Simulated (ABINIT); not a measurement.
**GaP (scaled on purpose to 0.92 of the tabulated volume): electron–phonon self-energy of the band edges in ABINIT**

Wanted: Fan–Migdal and Debye–Waller terms at the band edges of GaP (scaled on purpose to 0.92 of the tabulated volume), and their convergence with the wavevector mesh.

Program: ABINIT 10.8.3. Level of theory: DFT LDA, scalar-relativistic, plane waves, PseudoDojo norm-conserving pseudopotentials. Results are calculated unless marked as measured.

## (1) The starting structure

The structure is cubic, space group F-43m (No. 216). The conventional cell has a = 5.301 Å, b = 5.301 Å, c = 5.301 Å, α = 90.00°, β = 90.00°, γ = 90.00°. Ga has 4 P at 2.30 Å nearest. Nearest to P lie 4 Ga at 2.30 Å. Farther neighbours are not listed.

## (2) Ground state

The ground state, with its potential written out for the Sternheimer part of the self-energy.

File gs.abi:

```
# ground state
tolvrs 1.0d-16
prtden 1
prtwf 1

# basis, mesh and filling
ecut 40.0
ngkpt 8 8 8
nshiftk 1
shiftk 0.0 0.0 0.0
istwfk *1
occopt 1
nband 9
nstep 100
diemac 9.0
prtebands 0
prtgsr 0

# cell and atoms
acell 3*1.0 Angstrom
rprim 
    -2.650547699 0.0 2.650547699
    0.0 2.650547699 2.650547699
    -2.650547699 2.650547699 0.0
ntypat 2
znucl 31 15
natom 2
typat 1 2
xred 
    0.0 0.0 0.0
    0.25 0.25 0.25
pp_dirpath "./pseudo"
pseudos "Ga.upf, P.upf"

prtpot 1
```

Run with:

```
$ OMP_NUM_THREADS=1 mpirun -n 4 abinit gs.abi > gs.log
```

Numbers of over 12 decimals in the logs are rounded to 6 here.

Output:

```text
- input  file    -> gs.abi
- output file    -> gs.abo
- root for input  files -> gsi
- root for output files -> gso

 Symmetries : space group F-4 3 m (#216); Bravais cF (face-center cubic)
================================================================================
 Values of the parameters that define the memory need of the present run
     intxc =       0    ionmov =       0      iscf =       7    lmnmax =       6
     lnmax =       6     mgfft =      45  mpssoang =       3    mqgrid =    3001
[...]
0.04688    0.09375    0.04688    0.02344    0.01172
           xangst      0.0000000000E+00  0.0000000000E+00  0.0000000000E+00
[...]
xcart      0.0000000000E+00  0.0000000000E+00  0.0000000000E+00
                      -2.5044046174E+00  2.5044046174E+00  2.5044046174E+00
             xred      0.0000000000E+00  0.0000000000E+00  0.0000000000E+00
                       2.5000000000E-01  2.5000000000E-01  2.5000000000E-01
            znucl       31.00000   15.00000

================================================================================
[key lines of the parts left out:]
pressure_GPa:   4.8390E+00
```

Run time: 12 s. Hardware: 4 MPI ranks of Intel Xeon 6975P-C (Granite Rapids), shared host; peak memory 0.09 GiB.

Numbers from this step:

```
free energy     : -2268.0233 eV
volume per atom : 18.62 Å³
pressure        : 4.839 GPa
```

The run ends at a pressure of 4.84 GPa.

## (3) Phonons and first-order potentials

Phonons and first-order potentials on the 4×4×4 mesh, with the field response for the long-range dipole terms.

File dfpt.abi:

```
ndtset 9

# common to the responses
getwfk_filepath "gso_WFK"
nqpt 1
kptopt 3
rfphon 1
rfatpol 1 2
rfdir 1 1 1
tolvrs 1.0d-08
prtpot 1
prtwf 0
prepgkk 0

# d/dk
qpt1 0.0 0.0 0.0
kptopt1 2
rfphon1 0
rfelfd1 2
iscf1 -3
tolvrs1 0.0
tolwfr1 1.0d-18
prtwf1 1
prtpot1 0

# zone centre: displacements and field
qpt2 0.0 0.0 0.0
kptopt2 2
rfelfd2 3
getddk2 1

# the other wavevectors
qpt3 0.25 0.0 0.0
qpt4 0.5 0.0 0.0
qpt5 0.25 0.25 0.0
qpt6 0.5 0.25 0.0
qpt7 -0.25 0.25 0.0
qpt8 0.5 0.5 0.0
qpt9 -0.25 0.5 0.25
getwfq_filepath3 "gso_WFK"
getwfq_filepath4 "gso_WFK"
getwfq_filepath5 "gso_WFK"
getwfq_filepath6 "gso_WFK"
getwfq_filepath7 "gso_WFK"
getwfq_filepath8 "gso_WFK"
getwfq_filepath9 "gso_WFK"

# basis, mesh and filling
ecut 40.0
ngkpt 8 8 8
nshiftk 1
shiftk 0.0 0.0 0.0
istwfk *1
occopt 1
nband 9
nstep 100
diemac 9.0
prtebands 0
prtgsr 0

# cell and atoms
acell 3*1.0 Angstrom
rprim 
    -2.650547699 0.0 2.650547699
    0.0 2.650547699 2.650547699
    -2.650547699 2.650547699 0.0
ntypat 2
znucl 31 15
natom 2
typat 1 2
xred 
    0.0 0.0 0.0
    0.25 0.25 0.25
pp_dirpath "./pseudo"
pseudos "Ga.upf, P.upf"
```

Run with:

```
$ OMP_NUM_THREADS=1 mpirun -n 4 abinit dfpt.abi > dfpt.log
```

Output:

```text
- input  file    -> dfpt.abi
- output file    -> dfpt.abo
- root for input  files -> dfpti
- root for output files -> dfpto

 DATASET    1 : space group F-4 3 m (#216); Bravais cF (face-center cubic)
================================================================================
 Values of the parameters that define the memory need for DATASET  1 (RF).
     intxc =       0      iscf =      -3    lmnmax =       6     lnmax =       6
     mgfft =      45  mpssoang =       3    mqgrid =    3001     natom =       2
[...]
[...]
                       outvars : Printing only first  50 k-points.
           xangst      0.0000000000E+00  0.0000000000E+00  0.0000000000E+00
[...]
xcart      0.0000000000E+00  0.0000000000E+00  0.0000000000E+00
                      -2.5044046174E+00  2.5044046174E+00  2.5044046174E+00
             xred      0.0000000000E+00  0.0000000000E+00  0.0000000000E+00
                       2.5000000000E-01  2.5000000000E-01  2.5000000000E-01
            znucl       31.00000   15.00000

================================================================================
```

It took 54 min on 4 MPI ranks; peak memory 0.28 GiB; 3.4 h of CPU time.

ε∞:

```
11.12  0.00  0.00
 0.00 11.12  0.00
 0.00  0.00 11.12
```

The ε∞ is isotropic, 11.12.

## (4) Bands for the sum, k-mesh 4×4×4

The sum over wavevectors needs wavefunctions at k + q, with a few empty bands.

File nscf4_19.abi:

```
# bands on the mesh of the sum
iscf -2
getden_filepath "gso_DEN"
tolwfr 1.0d-16
nbdbuf 4
prtwf 1

# basis, mesh and filling
ecut 40.0
ngkpt 4 4 4
nshiftk 1
shiftk 0.0 0.0 0.0
istwfk *1
occopt 1
nband 23
nstep 100
diemac 9.0
prtebands 0
prtgsr 0

# cell and atoms
acell 3*1.0 Angstrom
rprim 
    -2.650547699 0.0 2.650547699
    0.0 2.650547699 2.650547699
    -2.650547699 2.650547699 0.0
ntypat 2
znucl 31 15
natom 2
typat 1 2
xred 
    0.0 0.0 0.0
    0.25 0.25 0.25
pp_dirpath "./pseudo"
pseudos "Ga.upf, P.upf"
```

Run with:

```
$ OMP_NUM_THREADS=1 mpirun -n 4 abinit nscf4_19.abi > nscf4_19.log
```

Output:

```text
- input  file    -> nscf4_19.abi
- output file    -> nscf4_19.abo
- root for input  files -> nscf4_19i
- root for output files -> nscf4_19o

 Symmetries : space group F-4 3 m (#216); Bravais cF (face-center cubic)
================================================================================
 Values of the parameters that define the memory need of the present run
     intxc =       0    ionmov =       0      iscf =      -2    lmnmax =       6
     lnmax =       6     mgfft =      45  mpssoang =       3    mqgrid =    3001
[...]
typat      1  2
              wtk        0.01563    0.12500    0.06250    0.09375    0.37500    0.18750
                         0.04688    0.09375
           xangst      0.0000000000E+00  0.0000000000E+00  0.0000000000E+00
[...]
xcart      0.0000000000E+00  0.0000000000E+00  0.0000000000E+00
                      -2.5044046174E+00  2.5044046174E+00  2.5044046174E+00
             xred      0.0000000000E+00  0.0000000000E+00  0.0000000000E+00
                       2.5000000000E-01  2.5000000000E-01  2.5000000000E-01
            znucl       31.00000   15.00000

================================================================================
```

Wall time 6.2 s (4 MPI ranks); peak memory 0.08 GiB.

This step gave:

| Property | Result |
| --- | --- |
| gap on the mesh of this run | 1.334 eV |

## (5) Self-energy, k-mesh 4×4×4, fine mesh 4×4×4

The Fan–Migdal and Debye–Waller terms at the band edges. High empty bands enter by the Sternheimer equation, and the divergence of polar coupling at the zone centre is integrated analytically.

File eph_q4.abi:

```
# electron-phonon self-energy
optdriver 7
eph_task 4
getddb_filepath "merged_DDB"
getdvdb_filepath "merged_DVDB"
getwfk_filepath "nscf4_19o_WFK"
getpot_filepath "gso_POT"
ddb_ngqpt 4 4 4
eph_ngqpt_fine 4 4 4
eph_stern 1
eph_intmeth 1
zcut 0.01 eV
tmesh 0.0 100.0 9
gw_qprange 0
symsigma 1
eph_frohl_ntheta 12
nfreqsp 241
freqspmax 2.4 eV
prtphdos 0
mixprec 1
boxcutmin 1.1
tolwfr 1.0d-14

# basis, mesh and filling
ecut 40.0
ngkpt 4 4 4
nshiftk 1
shiftk 0.0 0.0 0.0
istwfk *1
occopt 1
nband 19
nstep 100
diemac 9.0
prtebands 0
prtgsr 0

# cell and atoms
acell 3*1.0 Angstrom
rprim 
    -2.650547699 0.0 2.650547699
    0.0 2.650547699 2.650547699
    -2.650547699 2.650547699 0.0
ntypat 2
znucl 31 15
natom 2
typat 1 2
xred 
    0.0 0.0 0.0
    0.25 0.25 0.25
pp_dirpath "./pseudo"
pseudos "Ga.upf, P.upf"
```

File mrgddb.in:

```
merged_DDB
merged
8
dfpto_DS2_DDB
dfpto_DS3_DDB
dfpto_DS4_DDB
dfpto_DS5_DDB
dfpto_DS6_DDB
dfpto_DS7_DDB
dfpto_DS8_DDB
dfpto_DS9_DDB
```

File mrgdv.in:

```
merged_DVDB
merged
28
dfpto_DS2_POT1
dfpto_DS2_POT4
dfpto_DS3_POT1
dfpto_DS3_POT2
dfpto_DS3_POT4
dfpto_DS3_POT5
dfpto_DS4_POT1
dfpto_DS4_POT2
dfpto_DS4_POT4
dfpto_DS4_POT5
dfpto_DS5_POT1
dfpto_DS5_POT4
dfpto_DS6_POT1
dfpto_DS6_POT2
dfpto_DS6_POT3
dfpto_DS6_POT4
dfpto_DS6_POT5
dfpto_DS6_POT6
dfpto_DS7_POT1
dfpto_DS7_POT3
dfpto_DS7_POT4
dfpto_DS7_POT6
dfpto_DS8_POT1
dfpto_DS8_POT4
dfpto_DS9_POT1
dfpto_DS9_POT2
dfpto_DS9_POT4
dfpto_DS9_POT5
```

Run with:

```
$ OMP_NUM_THREADS=1 mpirun -n 4 abinit eph_q4.abi > eph_q4.log
```

Output:

```text
- input  file    -> eph_q4.abi
- output file    -> eph_q4.abo
- root for input  files -> eph_q4i
- root for output files -> eph_q4o

 Symmetries : space group F-4 3 m (#216); Bravais cF (face-center cubic)
================================================================================
 Values of the parameters that define the memory need of the present run
     intxc =       0    ionmov =       0      iscf =       7    lmnmax =       6
     lnmax =       6     mgfft =      24  mpssoang =       3    mqgrid =    3001
[...]
tolwfr      1.00000000E-14
            tmesh      0.00000000E+00  1.00000000E+02  9.00000000E+00
            typat      1  2
           xangst      0.0000000000E+00  0.0000000000E+00  0.0000000000E+00
[...]
xcart      0.0000000000E+00  0.0000000000E+00  0.0000000000E+00
                      -2.5044046174E+00  2.5044046174E+00  2.5044046174E+00
             xred      0.0000000000E+00  0.0000000000E+00  0.0000000000E+00
                       2.5000000000E-01  2.5000000000E-01  2.5000000000E-01
             zcut      3.67493222E-04 Hartree
            znucl       31.00000   15.00000

================================================================================
```

It took 5.3 s on 4 MPI ranks; peak memory 0.09 GiB; 18 s of CPU time.

Bands 1 to 9 are filled; E_QP and Z are left blank where the level sits near a pole and the linearised equation fails. Self energy, by row:

```
T (K)   k1   k2  k3  band  E_KS (eV)  E_QP (eV)  E_QP - E_KS (eV)  Re Sigma(E_KS) (eV)  Im Sigma(E_KS) (eV)      Z  Fan-Migdal (eV)  Debye-Waller (eV)
    0    0    0   0     7      5.078      5.104             0.025                0.033                    0  0.779           -0.968              1.001
    0    0    0   0     8      5.078      5.104             0.025                0.033                    0  0.779           -0.968              1.001
    0    0    0   0     9      5.078      5.104             0.025                0.033                    0  0.779           -0.968              1.001
    0    0    0   0    10      7.382          -                 -               -0.053               -0.132      -            -0.33              0.277
  300    0    0   0     7      5.078      5.111             0.032                0.046               -0.001  0.706           -3.711              3.757
  300    0    0   0     8      5.078      5.111             0.032                0.046               -0.001  0.706           -3.711              3.757
  300    0    0   0     9      5.078      5.111             0.032                0.046               -0.001  0.706           -3.711              3.757
  300    0    0   0    10      7.382          -                 -               -0.055               -0.234      -           -0.936              0.882
  600    0    0   0     7      5.078      5.119             0.041                 0.07               -0.001  0.584           -7.258              7.328
  600    0    0   0     8      5.078      5.119             0.041                 0.07               -0.001  0.584           -7.258              7.328
  600    0    0   0     9      5.078      5.119             0.041                 0.07               -0.001  0.584           -7.258              7.328
  600    0    0   0    10      7.382          -                 -               -0.059                -0.39      -           -1.753              1.693
    0  0.5  0.5   0     8       2.07      2.094             0.025                0.028               -0.002  0.865           -0.196              0.225
    0  0.5  0.5   0     9       2.07      2.094             0.025                0.028               -0.002  0.865           -0.196              0.225
    0  0.5  0.5   0    10      6.412      6.373            -0.039               -0.065               -0.008  0.604           -0.804              0.739
  300  0.5  0.5   0     8       2.07      2.114             0.044                0.056               -0.003  0.784            -0.72              0.777
  300  0.5  0.5   0     9       2.07      2.114             0.044                0.056               -0.003  0.784            -0.72              0.777
  300  0.5  0.5   0    10      6.412          -                 -               -0.101               -0.014      -           -2.948              2.847
  600  0.5  0.5   0     8       2.07      2.131             0.061                0.092               -0.006  0.668           -1.412              1.503
  600  0.5  0.5   0     9       2.07      2.131             0.061                0.092               -0.006  0.668           -1.412              1.503
  600  0.5  0.5   0    10      6.412          -                 -               -0.155               -0.026      -           -5.721              5.566
```

Non-adiabatic Allen-Heine-Cardona theory, fixed cell. Table of shift of the fundamental gap, on the mass shell by temperature:

```
temperature (K)  shift of the fundamental gap, on the mass shell (meV)
              0                                                    -98
            100                                                   -104
            200                                                   -123
            300                                                   -147
            400                                                   -172
            500                                                   -198
            600                                                   -225
            700                                                   -251
            800                                                   -278
```

## (6) The electron–phonon self-energy, k-mesh 8×8×8, fine mesh 8×8×8

A denser mesh for the sum, with the potentials interpolated from the coarse one.

eph_q8.abi, as its differences from eph_q4.abi of step 5:

```diff
@@ -5,6 +5,6 @@
 getdvdb_filepath "merged_DVDB"
-getwfk_filepath "nscf4_19o_WFK"
+getwfk_filepath "nscf8_19o_WFK"
 getpot_filepath "gso_POT"
 ddb_ngqpt 4 4 4
-eph_ngqpt_fine 4 4 4
+eph_ngqpt_fine 8 8 8
 eph_stern 1
@@ -25,3 +25,3 @@
 ecut 40.0
-ngkpt 4 4 4
+ngkpt 8 8 8
 nshiftk 1
```

Run with:

```
$ OMP_NUM_THREADS=1 mpirun -n 4 abinit eph_q8.abi > eph_q8.log
```

Output:

```text
- input  file    -> eph_q8.abi
- output file    -> eph_q8.abo
- root for input  files -> eph_q8i
- root for output files -> eph_q8o

 Symmetries : space group F-4 3 m (#216); Bravais cF (face-center cubic)
================================================================================
 Values of the parameters that define the memory need of the present run
     intxc =       0    ionmov =       0      iscf =       7    lmnmax =       6
     lnmax =       6     mgfft =      24  mpssoang =       3    mqgrid =    3001
[...]
tolwfr      1.00000000E-14
            tmesh      0.00000000E+00  1.00000000E+02  9.00000000E+00
            typat      1  2
           xangst      0.0000000000E+00  0.0000000000E+00  0.0000000000E+00
[...]
xcart      0.0000000000E+00  0.0000000000E+00  0.0000000000E+00
                      -2.5044046174E+00  2.5044046174E+00  2.5044046174E+00
             xred      0.0000000000E+00  0.0000000000E+00  0.0000000000E+00
                       2.5000000000E-01  2.5000000000E-01  2.5000000000E-01
             zcut      3.67493222E-04 Hartree
            znucl       31.00000   15.00000

================================================================================
```

The job ended after 14 s (4 MPI ranks; peak memory 0.12 GiB).

Bands 1 to 9 are filled; E_QP and Z are left blank where the level sits near a pole and the linearised equation fails. Self energy, by row:

```
T (K)   k1   k2  k3  band  E_KS (eV)  E_QP (eV)  E_QP - E_KS (eV)  Re Sigma(E_KS) (eV)  Im Sigma(E_KS) (eV)      Z  Fan-Migdal (eV)  Debye-Waller (eV)
    0    0    0   0     7      5.078      5.104             0.026                0.028                    0  0.937           -0.989              1.017
    0    0    0   0     8      5.078      5.104             0.026                0.028                    0  0.937           -0.989              1.017
    0    0    0   0     9      5.078      5.104             0.026                0.028                    0  0.937           -0.989              1.017
    0    0    0   0    10      7.382          -                 -               -0.041               -0.017      -           -0.321               0.28
  300    0    0   0     7      5.078       5.12             0.042                0.047               -0.001  0.889           -3.841              3.889
  300    0    0   0     8      5.078       5.12             0.042                0.047               -0.001  0.889           -3.841              3.889
  300    0    0   0     9      5.078       5.12             0.042                0.047               -0.001  0.889           -3.841              3.889
  300    0    0   0    10      7.382          -                 -               -0.093               -0.031      -           -1.007              0.914
  600    0    0   0     7      5.078      5.144             0.065                 0.08               -0.002  0.815            -7.51              7.591
  600    0    0   0     8      5.078      5.144             0.065                 0.08               -0.002  0.815            -7.51              7.591
  600    0    0   0     9      5.078      5.144             0.065                 0.08               -0.002  0.815            -7.51              7.591
  600    0    0   0    10      7.382          -                 -               -0.167               -0.051      -           -1.925              1.757
    0  0.5  0.5   0     8       2.07      2.081             0.011                0.017               -0.006  0.663           -0.211              0.228
    0  0.5  0.5   0     9       2.07      2.081             0.011                0.017               -0.006  0.663           -0.211              0.228
    0  0.5  0.5   0    10      6.412      6.377            -0.035                -0.04               -0.002  0.868           -0.791              0.751
  300  0.5  0.5   0     8       2.07          -                 -                0.054               -0.052      -           -0.751              0.804
  300  0.5  0.5   0     9       2.07          -                 -                0.054               -0.052      -           -0.751              0.804
  300  0.5  0.5   0    10      6.412      6.325            -0.086               -0.084               -0.009  1.033            -3.03              2.947
  600  0.5  0.5   0     8       2.07          -                 -                0.093               -0.117      -           -1.465              1.559
  600  0.5  0.5   0     9       2.07          -                 -                0.093               -0.117      -           -1.465              1.559
  600  0.5  0.5   0    10      6.412          -                 -               -0.147               -0.021      -           -5.911              5.764
```

Non-adiabatic Allen-Heine-Cardona theory, fixed cell. The shift of the fundamental gap, on the mass shell by temperature:

```
temperature (K)  shift of the fundamental gap, on the mass shell (meV)
              0                                                    -68
            100                                                    -77
            200                                                   -102
            300                                                   -131
            400                                                   -162
            500                                                   -195
            600                                                   -227
            700                                                   -261
            800                                                   -293
```

On the mass shell the zero-point shift moves by +30 meV from the mesh before.

[end of part 1 of 3]

[Launcher and loader lines and one remark on files are left out of these logs.]

[Logs are printed without paths, hosts, clocks, repeated set-up lines and the standing remarks that a program may print on its own settings, such as how far it seeks lower states.]

[Hosts, paths, dates, database ids (printed as entryN), source tags and the programs' standing remarks are cut or masked in the printed files.]
